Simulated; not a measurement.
# WSe2 (P6_3/mmc): phonons and vibrational spectra

Wanted: phonon frequencies of WSe2 (P6_3/mmc) and what follows from them.

Main program and level: unnamed code; DFT PBEsol, scalar-relativistic, plane waves, PAW; PAW set soft_1.

**Measured values to reproduce.**

For WSe2, 2H (literature value), “Pressure coefficients for direct optical transitions in MoS2, MoSe2, WS2, and WSe2 crystals and semiconductor to metal transitions” (2016, pmc:4877596) quotes earlier work: lattice constant c (c, literature experiment) 12.96 Å [literature value].

“Time-resolved XUV ARPES with tunable 24–33 eV laser pulses at 30 meV resolution” (2019, pmc:6684652) reports for WSe2, 2H, by time-resolved ARPES, 1.59 eV pump and 30 eV probe (bulk layered crystal, photoexcited electrons in Q valleys): band gap (indirect gap, valence band maximum at Gamma to conduction band …) 1.3 eV [energy of photoexcited electrons at Q above the valence band top in a pumped sample …].

“Unveiling the complex phonon nature and phonon cascades in 1L to 5L WSe2 using multiwavelength excitation Raman scattering” (2024, pmc:11325308) reports for WSe2, 2H, by Raman spectroscopy, 488 nm (bulk WSe2, 300 K): Raman mode (E2g interlayer shear mode) 24 cm⁻¹ [weak low-frequency line; resolution about 2 cm-1; scale calibrated on Si line at 520 cm-1]; Raman mode (E1g at Gamma) 176 cm⁻¹ [E1g is forbidden in backscattering geometry; resolution about 2 cm-1; scale calibrated on …]; Raman mode (overlapped E2g and A1g at Gamma) 250 cm⁻¹ [unresolved overlap of E2g and A1g; resolution about 2 cm-1; scale calibrated on Si line …].

Most raw output is cut from this account.

The database entry behind the starting cell differs from later determinations by our own check (a about 0.2 % long), so it need not match the best structure at ambient conditions.

## 1. Starting point

The structure is hexagonal, space group P6_3/mmc (No. 194). The conventional cell has a = 3.290 Å, b = 3.290 Å, c = 12.970 Å, α = 90.00°, β = 90.00°, γ = 120.00°. Nearest to W lie 6 Se at 2.53 Å. Se has 3 W at 2.53 Å nearest. Farther neighbours and most contacts between anions are not listed.

## 2. Bringing the structure to rest

The cell and atoms are relaxed, since residual forces and stress would shift the frequencies.

Input file input.yaml:

```yaml
crystal:
  lattice:
    - [3.29, 0.0, 0.0]
    - [-1.645, 2.8492235785, 0.0]
    - [0.0, 0.0, 12.97]
  atoms:
    - { symbol: W, position: [0.3333333333, 0.6666666667, 0.25] }
    - { symbol: W, position: [0.6666666667, 0.3333333333, 0.75] }
    - { symbol: Se, position: [0.3333333333, 0.6666666667, 0.621] }
    - { symbol: Se, position: [0.6666666667, 0.3333333333, 0.121] }
    - { symbol: Se, position: [0.3333333333, 0.6666666667, 0.879] }
    - { symbol: Se, position: [0.6666666667, 0.3333333333, 0.379] }
kpoints:
  mp_grid: { grid: [9, 9, 2] }
hamiltonian:
  xc: pbesol
  pseudopotentials: { kind: paw, paw: { folder: soft_1 }, xc_functional: pbe }
scf:
  occupations: { method: gaussian, width: 0.02 }
output:
  forces: true
  stress: true
  eigenvalues: true
  write_density: true
  write_potential: true
  elf: true
  volumetric_format: npy
relax:
  adjacent_minimum: "off"
  f_tol: 0.005
  max_steps: 80
  cell: { stress_tol: 0.05 }
```

Launch:

```console
dft run input.yaml --threads 4 --pin off --max-ram 8192MiB --backend cpu --events-out ev --progress --plain --runs-dir out
```

The job ended after 77 s (4 threads of Intel Xeon at 2.50GHz (Skylake/Cascade Lake), shared host; peak memory 0.59 GiB; 2.8 min of CPU time).

The steps of the relaxation:

```
step  energy less that of the first step (eV)  largest force component (eV/Å)  pressure (GPa)  volume (Å³)
   1                                   0.0000                          0.1301           -1.25       121.58
   2                                   0.0067                          0.0681            1.99       120.02
   3                                  -0.0098                          0.0201           -0.09       121.49
   4                                  -0.0108                          0.0129            0.08       122.28
   5                                  -0.0108                          0.0042            0.02       122.48
   6                                  -0.0111                          0.0041            0.03       122.48
   7                                  -0.0111                          0.0000            0.00       122.55
   8                                  -0.0111                          0.0000            0.00       122.55
```

The log counts 2 steps on a newly chosen plane-wave basis, not all of them marked here; energy and pressure can jump at such steps. Relaxation step 2 was tried and not accepted.

The run keeps the 24 symmetry operations that it works with, so distortions that break them were not tested.

```
conventional cell, symmetrised  before   after  change
                         a (Å)   3.290   3.271  -0.6 %
                         b (Å)   3.290   3.271  -0.6 %
                         c (Å)  12.970  13.225  +2.0 %
              volume (Å³/atom)   20.26   20.42  +0.8 %
```

The atoms that moved most (Å, as changes of fractional coordinates times the final cell):

```
atom     dx     dy      dz  length
 Se6  0.000  0.000  -0.032   0.032
 Se3  0.000  0.000   0.032   0.032
 Se5  0.000  0.000  -0.032   0.032
 Se4  0.000  0.000   0.032   0.032
```

Numbers from this step:

```yaml
pressure: 5.72e-4 GPa
gap_on_the_k_mesh: 1.141 eV
volume_per_atom: 20.42 Å³
direct_gap_on_mesh: 1.597 eV
```

Valence density in the ac plane at fractional y = 0.333, with atoms of W and Se within 0.2 Å of it. It is the smooth field of the valence electrons, not physical close to the nuclei.

Ten steps, logarithmic in the rise over the least value, from '_' (0 e/Å³) to '@' (37 e/Å³), each cell a mean:
```
__________________________________
____......________________________
................________________..
..................................
................::--======----::..
....____......--==++++++++++++==::
..............::==++++++++++==--::
..................::::----::::....
..................____________....
..............____________________
__________________________________
__________________________________
______________________....________
______________....::--==----::....
..________....::--++%%@@@@##++::::
....______....::::==**%%##**--::::
....................::::::::......
....::::::........................
..................................
................::::------::::::..
....______....::--++%%@@@@##==::::
..__________..::--==##%%%%**==::..
______________......::::::::....__
__________________________________
```
Columns run along a (3.3 Å), rows up along c (13.2 Å). Atoms in or near the plane, at fractional coordinates: W at (0.67, 0.75), Se at (0.67, 0.12), Se at (0.67, 0.38).

Electrostatic potential energy in the ac plane at fractional y = 0.333, with atoms of W and Se within 0.2 Å of it. With pseudopotentials it is smooth inside the atoms' cores, unlike the true potential.

Ten even steps from '_' (-30 eV) to '@' (17 eV), each cell a mean:
```
@@@@@@@@@@@@@@@@@@@@@@@@@@@@@@@@@@
@@%%%%%%%%%%@@@@@@@@@@@@@@@@@@@@@@
%%##****####%%@@@@@@@@@@@@@@@@@@%%
%%########%%%%%%%%%%%%%%%%%%%%%%%%
%%%%%%%%%%%%%%**++--::....::--++##
##%%@@@@%%%%**--______________..==
##%%@@@@%%%%##==..____________::++
%%%%%%%%%%%%%%##**++======++**##%%
%%##****####%%%%@@@@@@@@@@@@@@@@%%
%%########%%%%@@@@@@@@@@@@@@@@@@@@
@@@@@@@@@@@@@@@@@@@@@@@@@@@@@@@@@@
@@@@@@@@@@@@@@@@@@@@@@@@@@@@@@@@@@
@@@@@@@@@@@@@@@@@@@@@@%%@@@@@@@@@@
@@@@@@@@@@@@@@%%**++++**++++**##%%
%%@@@@@@@@%%##++==##@@@@@@@@**==**
%%%%@@@@@@%%%%**++++##%%##**++++**
%%%%######%%%%%%####********##%%%%
##**++++++**##%%%%%%@@@@@@@@%%%%%%
##****++****##%%%%%%%%%%%%%%%%%%%%
%%%%%%%%%%%%%%##**++++++++++**##%%
%%@@@@@@@@%%##++==**@@@@@@%%**==**
%%@@@@@@@@@@%%**++**%%%%%%##++++**
@@@@@@@@@@@@@@%%%%##********##%%@@
@@@@@@@@@@@@@@@@@@@@@@@@@@@@@@@@@@
```
Columns run along a (3.3 Å; values clipped at the 3rd and 97th percentile), rows up along c (13.2 Å). Atoms in or near the plane, at fractional coordinates: W at (0.67, 0.75), Se at (0.67, 0.12), Se at (0.67, 0.38).

ELF in the ac plane at fractional y = 0.333, with atoms of W and Se within 0.2 Å of it. It is the smooth field of the valence electrons, not physical close to the nuclei.

Values, 24 rows by 14 columns, each cell a mean:
```
0.21 0.31 0.37 0.35 0.26 0.15 0.08 0.04 0.03 0.03 0.03 0.04 0.05 0.10
0.59 0.68 0.72 0.70 0.63 0.49 0.31 0.15 0.07 0.05 0.05 0.09 0.20 0.39
0.67 0.71 0.71 0.71 0.68 0.61 0.47 0.32 0.21 0.16 0.17 0.24 0.38 0.55
0.64 0.67 0.67 0.66 0.65 0.58 0.46 0.33 0.26 0.23 0.23 0.28 0.38 0.53
0.37 0.47 0.51 0.50 0.42 0.31 0.29 0.39 0.51 0.57 0.54 0.45 0.32 0.27
0.21 0.28 0.35 0.32 0.23 0.28 0.52 0.66 0.53 0.30 0.40 0.62 0.63 0.39
0.23 0.32 0.39 0.37 0.27 0.25 0.43 0.61 0.61 0.51 0.55 0.63 0.54 0.32
0.49 0.56 0.59 0.58 0.53 0.42 0.32 0.30 0.36 0.40 0.38 0.32 0.29 0.35
0.67 0.68 0.68 0.68 0.67 0.62 0.50 0.36 0.26 0.22 0.23 0.29 0.42 0.57
0.66 0.71 0.73 0.72 0.68 0.58 0.43 0.26 0.15 0.11 0.12 0.19 0.33 0.51
0.48 0.60 0.65 0.63 0.54 0.38 0.21 0.10 0.04 0.03 0.03 0.06 0.13 0.28
0.10 0.15 0.18 0.17 0.12 0.08 0.06 0.08 0.12 0.14 0.13 0.10 0.07 0.06
0.17 0.06 0.03 0.04 0.11 0.29 0.48 0.64 0.73 0.77 0.76 0.70 0.57 0.39
0.52 0.22 0.09 0.13 0.37 0.68 0.80 0.84 0.83 0.81 0.82 0.84 0.83 0.76
0.62 0.36 0.19 0.24 0.51 0.72 0.75 0.62 0.38 0.22 0.28 0.50 0.70 0.75
0.60 0.37 0.23 0.27 0.49 0.69 0.73 0.65 0.46 0.32 0.37 0.55 0.71 0.73
0.33 0.21 0.16 0.18 0.27 0.43 0.56 0.61 0.59 0.57 0.58 0.60 0.60 0.51
0.22 0.27 0.31 0.31 0.25 0.22 0.24 0.26 0.26 0.26 0.26 0.27 0.25 0.22
0.22 0.23 0.25 0.25 0.23 0.25 0.31 0.36 0.37 0.37 0.37 0.37 0.35 0.28
0.45 0.26 0.17 0.20 0.35 0.56 0.67 0.69 0.63 0.58 0.60 0.66 0.69 0.64
0.63 0.39 0.23 0.28 0.53 0.71 0.73 0.59 0.33 0.17 0.23 0.46 0.68 0.74
0.61 0.32 0.15 0.20 0.48 0.72 0.78 0.72 0.56 0.45 0.49 0.64 0.76 0.76
0.42 0.16 0.06 0.09 0.28 0.59 0.76 0.84 0.86 0.87 0.87 0.85 0.81 0.70
0.08 0.04 0.03 0.04 0.06 0.13 0.26 0.41 0.52 0.57 0.55 0.47 0.34 0.19
```
Columns run along a (3.3 Å), rows up along c (13.2 Å). Atoms in or near the plane, at fractional coordinates: W at (0.67, 0.75), Se at (0.67, 0.12), Se at (0.67, 0.38).

In this step the volume went from 20.26 to 20.42 Å³/atom.

## 3. Tight relaxation

Phonons need a cell at rest on their own settings, so the relaxation is repeated with tight tolerances on forces and stress on the k mesh and occupations of the first response run.

Input file input.yaml:

```yaml
crystal:
  lattice:
    - [3.2710351942, 0.0, 0.0]
    - [-1.6355175971, 2.8327995749, 0.0]
    - [0.0, 0.0, 13.2250078178]
  atoms:
    - { symbol: W, position: [0.3333333333, 0.6666666667, 0.25] }
    - { symbol: W, position: [0.6666666667, 0.3333333333, 0.75] }
    - { symbol: Se, position: [0.3333333333, 0.6666666667, 0.6234061308] }
    - { symbol: Se, position: [0.6666666667, 0.3333333333, 0.1234061308] }
    - { symbol: Se, position: [0.3333333333, 0.6666666667, 0.8765938692] }
    - { symbol: Se, position: [0.6666666667, 0.3333333333, 0.3765938692] }
kpoints:
  mp_grid: { grid: [9, 9, 2] }
hamiltonian:
  xc: pbesol
  pseudopotentials: { kind: paw, paw: { folder: soft_1 }, xc_functional: pbe }
scf:
  occupations: { method: fixed }
output:
  forces: true
  stress: true
  eigenvalues: true
relax:
  adjacent_minimum: "off"
  f_tol: 0.001
  max_steps: 60
  cell: { stress_tol: 0.01 }
```

Elapsed: 18 s, on 4 threads; peak memory 0.57 GiB.

Little changed from the start: no atom moved by 0.005 Å and no cell edge by 0.1 %.

Numbers from this step:

- pressure: 5.80e-4 GPa

The largest force component left is 0.028 meV/Å and the pressure is 0.001 GPa, within the tolerances set. The cell now holds 20.42 Å³/atom.

## 4. Modes at Γ

The zone centre is the only wavevector solved here; it holds the modes that light can see, as far as symmetry allows. No field response is asked.

Changes to input.yaml since step 3:

```diff
@@ -20,9 +20,4 @@
 output:
-  forces: true
-  stress: true
   eigenvalues: true
-relax:
-  adjacent_minimum: "off"
-  f_tol: 0.001
-  max_steps: 60
-  cell: { stress_tol: 0.01 }
+phonons:
+  method: dfpt
```

It took 2.6 min on 4 threads; peak memory 1.4 GiB; 6.2 min of CPU time.

This step gave:

- sum-rule residual before enforcement: 7.25e-5 eV/Å²
- point group: 6/mmm
- highest optical mode at the zone centre (no LO-TO term): 306.4 cm⁻¹
- lowest optical zone-centre mode: 19.27 cm⁻¹

Without the LO-TO term. Patterns of degenerate modes are one choice out of their space. Modes at Γ, with each element's share of the kinetic energy:

```
mode  frequency (cm⁻¹)  symmetry  W %  Se %
   1               0.0  acoustic   54    46
   2               0.0  acoustic   54    46
   3               0.0  acoustic   54    46
   4              19.3       E2g   54    46
   5              19.3       E2g   54    46
   6              26.6       B1g   54    46
   7             172.7       E2u    0   100
   8             172.7       E2u    0   100
   9             173.7       E1g    0   100
  10             173.7       E1g    0   100
  11             245.5       E2g   46    54
  12             245.5       E2g   46    54
  13             245.6       E1u   46    54
  14             245.6       E1u   46    54
  15             246.8       B2u    0   100
  16             247.8       A1g    0   100
  17             305.0       A2u   46    54
  18             306.4       B1g   46    54
```

Displacements in mode 5 (19.3 cm⁻¹), the largest set to 1:
```
W1  -1.00 -0.12  0.00
W2   1.00  0.12  0.00
Se3  1.00  0.12  0.00
Se4 -1.00 -0.12  0.00
Se5  1.00  0.12  0.00
Se6 -1.00 -0.12  0.00
```

Displacements in mode 7 (172.7 cm⁻¹), the largest set to 1:
```
W1   0.00  0.00  0.00
W2   0.00  0.00  0.00
Se3  1.00  0.07  0.00
Se4 -1.00 -0.07  0.00
Se5 -1.00 -0.07  0.00
Se6  1.00  0.07  0.00
```

Before it was imposed, the acoustic sum rule was missed by 7.2e-5 eV/Å². Small misses are needed for a sound result but don't prove that mesh and cutoff are converged. The lowest optical mode is real, 19.3 cm⁻¹.

## 5. Summary of results

| Item | Value |
| --- | --- |
| space group after relaxation (within 0.01 Å) | P6_3/mmc |
| volume per atom | 20.4 Å³ |
| gap on the k-mesh | 1.14 eV |
| highest optical mode at the zone centre (no LO-TO term) | 306 cm⁻¹ |
| lowest optical zone-centre mode | 19.3 cm⁻¹ |
| imaginary modes at Γ (the only wavevector solved) | none |

In words: The structure is stable against zone-centre distortions, since no mode there is imaginary; other wavevectors were not solved, so zone-boundary instabilities are untested. Without the field, the optical modes at Γ span 19 to 306 cm⁻¹. No dispersion was computed. Spin-orbit coupling is left out, which can matter for the heavy elements here. The PAW files were made for PBE and serve the other functionals too. These are harmonic frequencies at zero temperature: anharmonic shifts, linewidths and thermal expansion are left out.

Computed beside measured:

| quantity | measured | PBEsol, PAW; PAW set soft_1 |
| --- | --- | --- |
| lattice constant c (Å) | 12.96 | 13.225 (+2.0 %) |
| band gap (gap on the k-mesh) (eV) | 1.3 | 1.14 (-0.16 eV) |
| Raman mode, E2g interlayer shear mode (cm⁻¹) | 24 | 19 (-19.7 %) |
| Raman mode, E1g at Gamma (cm⁻¹) | 176 | 174 (-1.3 %) |
| Raman mode, overlapped E2g and A1g at … (cm⁻¹) | 250 | 246 (-1.8 %) |

Measured values from pmc:4877596 (2016), pmc:6684652 (2019) and pmc:11325308 (2024).

Verdict: Measured modes were matched to the nearest mode of that symmetry; at PBEsol, PAW; PAW set soft_1, 3 of them have a partner, and the computed frequencies miss them by 7.6 % on average (mean signed -7.6 %), which is a clear miss. The lattice constant c is off by +2.0 %: a clear miss. The band gap is off by -0.16 eV. The computed gap is read on a k-mesh, which can miss the band edges. Spin-orbit coupling, left out here, can change the gap with such heavy elements. Zero-point and thermal motion shift the measured gap. The grades are ours: good and fair within 0.8 and 2 % for the lattice constant c and 3 and 7 % for the Raman mode. Zero-point motion and thermal expansion (measured at up to 300 K) are not in the computed lattice constants and Raman mode. As a rule both would widen the computed cell, so the excess over experiment is if anything larger than shown.

[Logs are printed without paths, hosts, clocks, repeated set-up lines and the standing remarks that a program may print on its own settings, such as how far it seeks lower states.]

[Hosts, paths, dates, database ids (printed as entryN), source tags and the programs' standing remarks are cut or masked in the printed files.]
